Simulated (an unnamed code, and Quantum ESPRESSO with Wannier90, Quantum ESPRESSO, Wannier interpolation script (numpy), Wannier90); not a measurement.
**Do two codes agree on the Hall response of YTl?**

Aim: run one cell of YTl through two programs and see how far the Hall conductivities agree.

Calculated with the unnamed code, and Quantum ESPRESSO with Wannier90; PBE, plane waves, spinors with spin–orbit coupling; Wannier interpolation.

This is a report of a sequence of runs, with most program output left out.

### Step 1. The starting structure

It takes space group Pm-3m (No. 221, cubic). Conventional cell: a = 3.751 Å, b = 3.751 Å, c = 3.751 Å, α = 90.00°, β = 90.00°, γ = 90.00°. Y has 8 Tl at 3.25 Å nearest. Nearest to Tl lie 8 Y at 3.25 Å. Farther neighbours are not listed.

The cell is taken from the Crystallography Open Database. 

### Step 2. SCF on spinors, the unnamed code

Without spin–orbit coupling the spin Hall conductivity of a non-magnetic crystal vanishes, so the run uses two-component states. It also sets the energy scale for the windows of the Wannier step. A path through the zone is solved too, as a test for the model.

The input, input.yaml:

```yaml
crystal:
  lattice:
    - [3.751, 0.0, 0.0]
    - [0.0, 3.751, 0.0]
    - [0.0, 0.0, 3.751]
  atoms:
    - { symbol: "Y", position: [0.5, 0.5, 0.5] }
    - { symbol: Tl, position: [0.0, 0.0, 0.0] }
kpoints:
  mp_grid: { grid: [6, 6, 6] }
  band_path:
    path:
      - [0.0, 0.0, 0.0]
      - [0.0, 0.5, 0.0]
      - [0.5, 0.5, 0.0]
      - [0.0, 0.0, 0.0]
      - [0.5, 0.5, 0.5]
      - [0.0, 0.5, 0.0]
    npoints: 15
scf:
  occupations: { method: fermi_dirac, width: 0.05 }
  n_extra_bands: 22
  max_iter: 120
hamiltonian:
  xc: pbe
magnetization:
  noncollinear: true
  spin_orbit: true
output:
  write_bands: true
  eigenvalues: true
checkpoint:
  write: ck
```

Launch:

```bash
$ dft run input.yaml --threads 2 --pin off --max-ram 6144MiB --backend cpu --events-out ev --progress --plain --runs-dir out
```

It took 12 s on 2 threads of Arm Neoverse V2, shared host; peak memory 0.47 GiB.

Numbers from this step:

```yaml
fermi_energy: 12.05 eV
```

The run, held to time reversal, converged; its Fermi energy lies at 12.05 eV on this program's zero.

### Step 3. Wannier functions

The dense sums are done on a tight-binding model made from this coarse mesh. The frozen window covers the Fermi energy, where the model has to be best; the outer window reaches high to give the trial orbitals states to project on.

Trial orbitals: Y 5s, Y 5p, Y 4d, Tl 6s and Tl 6p (26 spinor functions). The windows are counted from the Fermi energy of the run before: outer to 28.1 eV above it, frozen to 3.0 eV.

input.yaml, the sections that differ from step 2:

```yaml
kpoints:
  mp_grid: { grid: [6, 6, 6] }
checkpoint:
  read: ck
output:
  wannier:
    kmesh: [4, 4, 4]
    projections:
      - { species: "Y", l: s, shell: 5 }
      - { species: "Y", l: p, shell: 5 }
      - { species: "Y", l: d, shell: 4 }
      - { species: Tl, l: s, shell: 6 }
      - { species: Tl, l: p, shell: 6 }
    seedname: w
    disentanglement:
      window: [2.99, 40.12]
      frozen_window: [2.99, 15.05]
      conv_tol: 1.0e-07
      mix: 0.5
    minimise: true
    conv_tol: 1.0e-05
    max_iter: 1500
    write_tb: true
# crystal, scf, hamiltonian, magnetization: as in step 2
```

It took 25 s on 2 threads; peak memory 0.65 GiB; 47 s of CPU time.

Read from the output:

- gauge-invariant spread: 35.04 Å²
- total spread: 44.24 Å²
- line searches of the spread: 63
- subspace iterations: 99
- mean miss of frozen states between mesh points: 0.008926 eV

The run warns that some states missed the solver's threshold; the test on the path below shows whether that reached the model.

### Step 4. Sums over the zone

Now the model is summed over the zone. Several meshes show the convergence; the finer ones use the symmetry of the state to skip equivalent points.

A script picks the subspace from the projections, lowers the spread by a short descent, and takes spin and orbital operators from the orthonormalised projections. Pairs of states closer than 0.02 eV are damped in the spin and orbital sums (the key broadening serves the optics alone). Meshes are rounded to multiples of the Wannier mesh, and the results are averaged over the point group, which imposes its zeros and equalities. The tops of the windows are set anew from the energies on the Wannier mesh. The key l_leaves_out drops the listed p shells from the orbital operator. 

The input, berry.in:

```
seed = w
model = projections
fermi_energy = 12.05322
temperature = 100
threads = 2
electrons = 6
meshes = 28 28 28  56 56 56  84 84 84
reduce_mesh = true
outer_window = 2.99 39.97
frozen_window = 2.99 15.05
subspace_iterations = 15
spread_steps = 150
start = atomic
l_leaves_out = 2  # p shells of the metals
broadening = 0.2
bands_file = bands.tsv
path = 0 0 0  0 0.5 0  0.5 0.5 0  0 0 0  0.5 0.5 0.5  0 0.5 0
check_window = 1.5
```

Launch:

```bash
$ python berry.py berry.in
```

Elapsed: 31 s, on 2 threads; peak memory 0.25 GiB.

Counting electrons on the dense mesh moves the Fermi energy by +24 meV from the typed one; the mesh and smearing of the self-consistent run and the miss of the model all enter. All sums of the script use the moved value.

The model follows the run's bands within 1.5 eV of the Fermi energy to 20 meV r.m.s. and 75 meV at worst, inside the 50 and 400 meV that were set as limits.

On the meshes from coarse to fine the spin Hall component z:xy at 100 K reads 36, 38 and 36 (hbar/e) S/cm. The last step changes it by about 4 %.

T = 100 K, mesh [84, 84, 84]. Spin Hall conductivity, z:xy = x:yz = y:zx against shift of the Fermi energy, zero at the neutral filling:

| shift of the Fermi energy (eV) | spin Hall conductivity, z:xy = x:yz = y:zx ((hbar/e) S/cm) |
| --- | --- |
| -1.50 | -58.3 |
| -1.35 | 29.6 |
| -1.20 | 155 |
| -1.05 | 183 |
| -0.95 | 190 |
| -0.80 | 188 |
| -0.65 | 160 |
| -0.50 | 95.6 |
| -0.35 | -23.6 |
| -0.20 | -131 |
| -0.05 | 4.3 |
| 0.00 | 36.1 |
| 0.05 | 66 |
| 0.20 | 181 |
| 0.35 | 74.2 |
| 0.50 | -57.2 |
| 0.65 | -168 |
| 0.80 | -278 |
| 0.95 | -696 |
| 1.05 | -337 |
| 1.20 | 111 |
| 1.35 | 133 |
| 1.50 | -59.3 |

### Step 5. The state with spin–orbit coupling, Quantum ESPRESSO

The second program starts from the same cell.

The input, scf.in:

```
&control
  calculation = 'scf', prefix = 'w', outdir = './tmp', pseudo_dir = './pseudo'
/
&system
  ibrav = 0, nat = 2, ntyp = 2
  ecutwfc = 61
  occupations = 'smearing', smearing = 'fd', degauss = 0.003675
  nbnd = 47
  noncolin = .true., lspinorb = .true.
/
&electrons
  conv_thr = 1e-09, mixing_beta = 0.4, mixing_mode = 'plain', electron_maxstep = 100
/
CELL_PARAMETERS angstrom
 3.75100000 0.00000000 0.00000000
 0.00000000 3.75100000 0.00000000
 0.00000000 0.00000000 3.75100000
ATOMIC_SPECIES
 Y 1.0 Y.upf
 Tl 1.0 Tl.upf
ATOMIC_POSITIONS crystal
 Y 0.50000000 0.50000000 0.50000000
 Tl 0.00000000 0.00000000 0.00000000
K_POINTS automatic
 6 6 6 0 0 0
```

Launch:

```bash
$ OMP_NUM_THREADS=1 mpirun -n 2 pw.x -nk 2 -in scf.in > scf.out
```

Numbers from this step:

```yaml
fermi_energy: 12.40 eV
```

The run, held to time reversal, converged; its Fermi energy lies at 12.40 eV on this program's zero.

### Step 6. Non-self-consistent run

This interface needs every point of a uniform mesh, without symmetry, and many empty states for the outer window.

The input, nscf.in:

```
&control
  calculation = 'nscf', prefix = 'w', outdir = './tmp', pseudo_dir = './pseudo', verbosity = 'low'
/
&system
  ibrav = 0, nat = 2, ntyp = 2
  ecutwfc = 61
  occupations = 'smearing', smearing = 'fd', degauss = 0.003675
  nbnd = 72
  noncolin = .true., lspinorb = .true.
  nosym = .true., noinv = .true.
/
&electrons
  conv_thr = 1e-09, mixing_beta = 0.4, mixing_mode = 'plain', electron_maxstep = 100, diago_full_acc = .true.
/
CELL_PARAMETERS angstrom
 3.75100000 0.00000000 0.00000000
 0.00000000 3.75100000 0.00000000
 0.00000000 0.00000000 3.75100000
ATOMIC_SPECIES
 Y 1.0 Y.upf
 Tl 1.0 Tl.upf
ATOMIC_POSITIONS crystal
 Y 0.50000000 0.50000000 0.50000000
 Tl 0.00000000 0.00000000 0.00000000
K_POINTS crystal
64
 0.0000000000 0.0000000000 0.0000000000 0.01562500
 0.0000000000 0.0000000000 0.2500000000 0.01562500
 0.0000000000 0.0000000000 0.5000000000 0.01562500
 ... (the rest of the uniform mesh)
```

Launch:

```bash
$ OMP_NUM_THREADS=1 mpirun -n 2 pw.x -nk 2 -in nscf.in > nscf.out
```

### Step 7. The interface to Wannier90

Overlaps between neighbouring points give spreads and the position operator; the spin matrices serve the spin current.

The input, pw2wan.in:

```
&inputpp
  outdir = './tmp', prefix = 'w', seedname = 'w'
  write_mmn = .true., write_amn = .true., write_spn = .true., spn_formatted = .true.
/
```

Launch:

```bash
$ OMP_NUM_THREADS=1 mpirun -n 2 pw2wannier90.x -in pw2wan.in > pw2wannier90.out
```

### Step 8. Wannier90

The subspace is chosen for smoothness across the zone with the frozen states kept; with no localisation steps the functions are the projections of the trial orbitals on that subspace.

The input, w.win:

```
num_wann = 26
num_bands = 54
exclude_bands = 1-18
dis_win_max = 37.52
dis_froz_max = 15.4
dis_num_iter = 100
dis_conv_tol = 1e-7
dis_mix_ratio = 0.8
num_iter = 0
conv_tol = 1e-6
conv_window = 4
num_print_cycles = 50
guiding_centres = true
spinors = true
spn_formatted = true
write_u_matrices = true
begin projections
f=0.500000,0.500000,0.500000:s;p;d
f=0.000000,0.000000,0.000000:s;p
end projections
begin unit_cell_cart
ang
 3.75100000 0.00000000 0.00000000
 0.00000000 3.75100000 0.00000000
 0.00000000 0.00000000 3.75100000
end unit_cell_cart
begin atoms_frac
Y 0.50000000 0.50000000 0.50000000
Tl 0.00000000 0.00000000 0.00000000
end atoms_frac
mp_grid = 4 4 4
begin kpoints
 0.0000000000 0.0000000000 0.0000000000
 0.0000000000 0.0000000000 0.2500000000
 0.0000000000 0.0000000000 0.5000000000
 ... (the rest of the uniform mesh)
end kpoints
```

Launch:

```bash
$ OMP_NUM_THREADS=1 mpirun -n 2 wannier90.x w > wannier90.out
```

Read from the output:

| Property | Result |
| --- | --- |
| gauge-invariant spread | 36.37 Å² |
| diagonal spread | 8.19e-4 Å² |
| off-diagonal spread | 23.19 Å² |
| total spread | 59.55 Å² |

Interpolated by postw90 (geninterp) along a path through the zone, the model misses the run's bands near the Fermi energy by 27 meV r.m.s. (81 meV at most).

### Step 9. Interpolation on dense meshes

The same sums are made on Wannier90's model.

A script takes Wannier90's subspace and gauge as they are, with no iterations of its own, and reads the exact spin matrices. Pairs of states closer than 0.02 eV are damped in the spin and orbital sums (the key broadening serves the optics alone). Meshes are rounded to multiples of the Wannier mesh, and the results are averaged over the point group, which imposes its zeros and equalities. The key l_leaves_out drops the listed p shells from the orbital operator. 

The input, berry.in:

```
seed = w
model = wannier90
reduce_mesh = true
fermi_energy = 12.39992
temperature = 100
threads = 2
electrons = 6
meshes = 28 28 28  56 56 56  84 84 84
outer_window = 3.28 37.52
frozen_window = 3.28 15.4
l_leaves_out = 2  # p shells of the metals
broadening = 0.05
```

Launch:

```bash
$ python berry.py berry.in
```

It took 28 s on 2 threads; peak memory 0.21 GiB; 55 s of CPU time.

Counting electrons on the dense mesh moves the Fermi energy by +25 meV from the typed one; the mesh and smearing of the self-consistent run and the miss of the model all enter. All sums of the script use the moved value.

The model follows the run's bands within 1.5 eV of the Fermi energy to 27 meV r.m.s. and 81 meV at worst, inside the 50 and 400 meV that were set as limits.

On the meshes from coarse to fine the spin Hall component z:xy at 100 K reads 29, 30 and 28 (hbar/e) S/cm. The value is small, and the last step changes it by about 2.

### Step 10. The two chains compared

Potentials: PAW in the unnamed code, norm-conserving in Quantum ESPRESSO. Cutoffs 420 and 829.9 eV, self-consistent meshes 6×6×6 and 6×6×6, smearing 0.05 and 0.05 eV.

| quantity | unnamed code | Quantum ESPRESSO |
| --- | --- | --- |
| spin Hall conductivity ((hbar/e) S/cm) | 36 | 28 |
| miss along the path near the Fermi energy, r.m.s. (eV) | 0.01981 | 0.0273 |

The runs together, line z:xy. The spin Hall conductivity, z:xy by shift of the Fermi energy, zero at the neutral filling; values in (hbar/e) S/cm:

| shift of the Fermi energy (eV) | unnamed code | Quantum ESPRESSO |
| --- | --- | --- |
| -1.50 | -58.3 | -41.6 |
| -1.40 | -5 | 16.4 |
| -1.35 | 29.6 | 51.7 |
| -1.25 | 127 | 154 |
| -1.20 | 155 | 193 |
| -1.10 | 177 | 228 |
| -1.00 | 188 | 248 |
| -0.95 | 190 | 253 |
| -0.85 | 189 | 254 |
| -0.75 | 180 | 235 |
| -0.70 | 172 | 215 |
| -0.60 | 143 | 150 |
| -0.55 | 122 | 105 |
| -0.45 | 61 | -5.2 |
| -0.35 | -23.6 | -113 |
| -0.30 | -70.5 | -150 |
| -0.20 | -131 | -144 |
| -0.10 | -35.4 | -29.9 |
| -0.05 | 4.3 | -1.5 |
| 0.00 | 36.1 | 28 |
| 0.05 | 66 | 57.1 |
| 0.10 | 93 | 84.2 |
| 0.20 | 181 | 170 |
| 0.30 | 118 | 97.5 |
| 0.35 | 74.2 | 57.6 |
| 0.45 | -17.4 | -26.3 |
| 0.55 | -96.2 | -95.6 |
| 0.60 | -133 | -127 |
| 0.70 | -192 | -163 |
| 0.75 | -220 | -180 |
| 0.85 | -378 | -303 |
| 0.95 | -696 | -630 |
| 1.00 | -583 | -553 |
| 1.10 | -68.9 | -104 |
| 1.20 | 111 | 83.5 |
| 1.25 | 149 | 135 |
| 1.35 | 133 | 114 |
| 1.40 | 20.3 | 18.2 |
| 1.50 | -59.3 | -50.7 |

### Step 11. Outcome

| Item | Value |
| --- | --- |
| spin Hall conductivity, the unnamed code | 36 (hbar/e) S/cm |
| spin Hall conductivity, Quantum ESPRESSO | 28 (hbar/e) S/cm |

What this shows: At the Fermi energy the spin Hall values are small in both programs, 36 and 28. Over the scan the two curves (z:xy) lie furthest apart at a shift of 0.90 eV (-589 against -480), which is 16 % of the larger curve's peak. Both models are summed by one script on like meshes, so this tests the states and the Wannier functions, not the sum. The spin operators differ too: projected for the unnamed code, exact for Quantum ESPRESSO. postw90, at 0 K, on coarse meshes and at the typed Fermi energy (-25 meV from the one used above), gives a spin Hall component z:xy of 2.9 on 20×20×20; sums at 0 K on such meshes scatter, so these are rough checks. Only the intrinsic part is computed; wherever there are carriers, scattering adds side-jump and skew parts of either sign.

[Logs and program files are shortened in this print: banners, set-up blocks, solver, clock and traceback lines can be left out without a mark of their own.]

[Logs are printed without paths, hosts, clocks, repeated set-up lines and the standing remarks that a program may print on its own settings, such as how far it seeks lower states.]

[Hosts, paths, dates, database ids (printed as entryN), source tags and the programs' standing remarks are cut or masked in the printed files.]

[Where a cell is said to come from a database of computed structures, the database is the Materials Project.]

[Lattice constants of own cells that a recipe calls measured were typed without a cited source.]

[This study's Quantum ESPRESSO runs used version 7.5.]
